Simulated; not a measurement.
# The false plateau in GW convergence: GeSb2Te4 (R3m)

Wanted: the G0W0 gap of GeSb2Te4 (R3m) over a grid of bands and cutoffs.

Program: an electronic-structure code. Level of theory: G0W0 on PBE, plane waves, PAW; PAW set soft_1. Results are calculated unless marked as measured.

This is a report of a sequence of runs, with most program output left out.

## Step 1: The structure

It takes space group R3m (No. 160, trigonal). The conventional cell has a = 4.309 Å, b = 4.309 Å, c = 41.691 Å, α = 90.00°, β = 90.00°, γ = 120.00°. Nearest to Ge lie 6 Te at 2.86 to 3.32 Å. Nearest to Sb lie 6 Te at 3.02 to 3.21 Å. Sb has 6 Te at 3.03 to 3.16 Å nearest. Te has 3 Ge at 2.86 Å nearest. Nearest to Te lie 3 Sb at 3.02 Å. Nearest to Te lie 6 Sb at 3.16 to 3.21 Å. Farther neighbours and most contacts between anions are not listed.

The cell and positions are those that the Materials Project relaxed with its own functionals (PBE, PBE+U or r2SCAN), kept fixed. Spin-orbit coupling is left out unless a step names it.

## Step 2: 179 empty bands, screening to 50 eV

Now the one-shot GW correction: screening in the RPA, then the self-energy of the levels asked for. This step takes PAW set soft_1 files.

The input, input.yaml:

```yaml
crystal:
  lattice:
    - [2.1547300807, 1.2440339921, 13.8970814052]
    - [-2.1547300807, 1.2440339921, 13.8970814052]
    - [0.0, -2.4880679842, 13.8970814052]
  atoms:
    - { symbol: Ge, position: [0.570457, 0.570457, 0.570457] }
    - { symbol: Sb, position: [0.426528, 0.426528, 0.426528] }
    - { symbol: Sb, position: [0.997988, 0.997988, 0.997988] }
    - { symbol: Te, position: [0.86977, 0.86977, 0.86977] }
    - { symbol: Te, position: [0.134165, 0.134165, 0.134165] }
    - { symbol: Te, position: [0.71137, 0.71137, 0.71137] }
    - { symbol: Te, position: [0.289721, 0.289721, 0.289721] }
kpoints:
  mp_grid: { grid: [4, 4, 4] }
hamiltonian:
  xc: pbe
  pseudopotentials: { kind: paw, paw: { folder: soft_1 } }
scf:
  occupations: { method: fixed }
gw:
  n_empty_bands: 179
  ecut_chi: 50
  qp_bands: [v2, c2]
  qp_kpoints: band_edges
  screening: { model: contour_deformation }
```

Command:

```console
dft run input.yaml --threads 3 --pin off --max-ram 92160MiB --backend cuda --events-out ev --progress --plain --runs-dir out --devices 1 --max-vram 13GiB
```

Wall time 60 s (1 × NVIDIA H100 80GB HBM3 (shared by 6 runs) with 3 threads of AMD EPYC 7R13 (Zen 3), shared host); peak memory 1.6 GiB.

This step gave:

| Quantity | Value |
| --- | --- |
| bands summed | 233 |
| RPA ε∞ on this mesh (eigenvalues) | 41.48, 41.48, 42.00 |
| plane waves in the screening matrix | 191 |
| q-points in the mesh | 64 |
| G0W0 gap on the mesh | 0.3980 eV |
| k of the valence top | -0.5, -0.5, -0.5 |
| k of the conduction bottom | 0, -0.5, -0.5 |
| starting gap on the mesh | 0.3831 eV |
| Z at the valence top | 0.7488 |
| Z at the conduction bottom | 0.7562 |
| least direct G0W0 gap on the computed points | 0.4139 eV |

The gap on the mesh goes from 0.38 eV to 0.40 eV, a correction of +0.01 eV. Between the two edge states, bare exchange in place of the xc potential would open the gap by 1.99 eV, and correlation takes back 1.98 eV.

## Step 3: 507 empty bands, screening to 100 eV

Another rung: the empty bands reach about as high as the screening cutoff, so the two stay in balance.

Changes to input.yaml since step 2:

```diff
@@ -21,4 +21,4 @@
 gw:
-  n_empty_bands: 179
-  ecut_chi: 50
+  n_empty_bands: 507
+  ecut_chi: 100
   qp_bands: [v2, c2]
```

Elapsed: 2.4 min, on 1 × NVIDIA H100 80GB HBM3 (shared by 6 runs) with 3 threads; peak memory 2.5 GiB.

This step gave:

```yaml
bands_summed: 561
rpa_eps_infinity_on_this_mesh_eigenvalues: 41.35, 41.35, 42.01
plane_waves_in_the_screening_matrix: 521
g0w0_gap_on_the_mesh: 0.4324 eV
k_of_the_valence_top: -0.5, -0.5, -0.5
k_of_the_conduction_bottom: 0, -0.5, -0.5
starting_gap_on_the_mesh: 0.3831 eV
least_direct_g0w0_gap_on_the_computed_points: 0.4437 eV
```

Against the run with 4×4×4 mesh, 179 empty bands, screening to 50 eV, PAW set soft_1 files, the gap moves by +0.03 eV.

## Step 4: 932 empty bands, screening to 150 eV

Changes to input.yaml since step 3:

```diff
@@ -21,4 +21,4 @@
 gw:
-  n_empty_bands: 507
-  ecut_chi: 100
+  n_empty_bands: 932
+  ecut_chi: 150
   qp_bands: [v2, c2]
```

Run time: 4.3 min. Hardware: 1 × NVIDIA H100 80GB HBM3 (shared by 6 runs) with 3 threads; peak memory 4.2 GiB; 7 min of CPU time.

The G0W0 gap on the mesh is 0.446 eV.

## Step 5: 1656 empty bands, screening to 220 eV

Changes to input.yaml since step 4:

```diff
@@ -21,4 +21,4 @@
 gw:
-  n_empty_bands: 932
-  ecut_chi: 150
+  n_empty_bands: 1656
+  ecut_chi: 220
   qp_bands: [v2, c2]
```

It took 9.4 min on 1 × NVIDIA H100 80GB HBM3 (shared by 6 runs) with 3 threads; peak memory 8.6 GiB; 16 min of CPU time.

The G0W0 gap on the mesh is 0.458 eV.

## Step 6: The grid

Start PBE, 4×4×4 mesh. Times are wall times on 1 × NVIDIA H100 80GB HBM3 (shared by 6 runs) with 3 threads of AMD EPYC 7R13 (Zen 3), shared host, good to a factor of about two.

```csv
cutoff (eV),plane waves at q = 0,bands summed,gap (eV),Σc valence (eV),Σc conduction (eV),time
50,191,233,0.398,-0.45,-2.43,60 s
100,521,561,0.432,-0.82,-2.76,2.4 min
150,975,986,0.446,-0.95,-2.88,4.3 min
220,1641,1710,0.458,-1.04,-2.95,9.4 min
```

## Step 7: What came out

* 233 bands, 50 eV: 0.398 eV
* 561 bands, 100 eV: 0.432 eV
* 986 bands, 150 eV: 0.446 eV
* 1710 bands, 220 eV: 0.458 eV
* estimated limit along the diagonal: 0.47 eV
* mesh and start: 4×4×4, PBE

**Reading.** Along the diagonal, where both rise together, the two highest rungs point to 0.47 eV. Gaps are over the mesh's points; an edge off the mesh would be missed. A low cutoff hides what high bands add, so a band series at one cutoff can look settled before the gap is. The RPA ε∞ on this mesh reaches over 25; with a narrow direct gap a coarse mesh can overstate it, and the correction is then too small. The many-body steps are scalar-relativistic: spin-orbit coupling is not in them.

[Paths, hosts, dates, memory and timing lines, banners, echoed tables and standing remarks are left out of the program output.]

[Logs are printed without paths, hosts, clocks, repeated set-up lines and the standing remarks that a program may print on its own settings, such as how far it seeks lower states.]

[Runs of the session that timed out or met a known fault of the program may be left out.]

[Cells called generated may have been cut or substituted from an entry of the Crystallography Open Database or the Materials Project.]

[Hosts, paths, dates, database ids (printed as entryN), source tags and the programs' standing remarks are cut or masked in the printed files.]
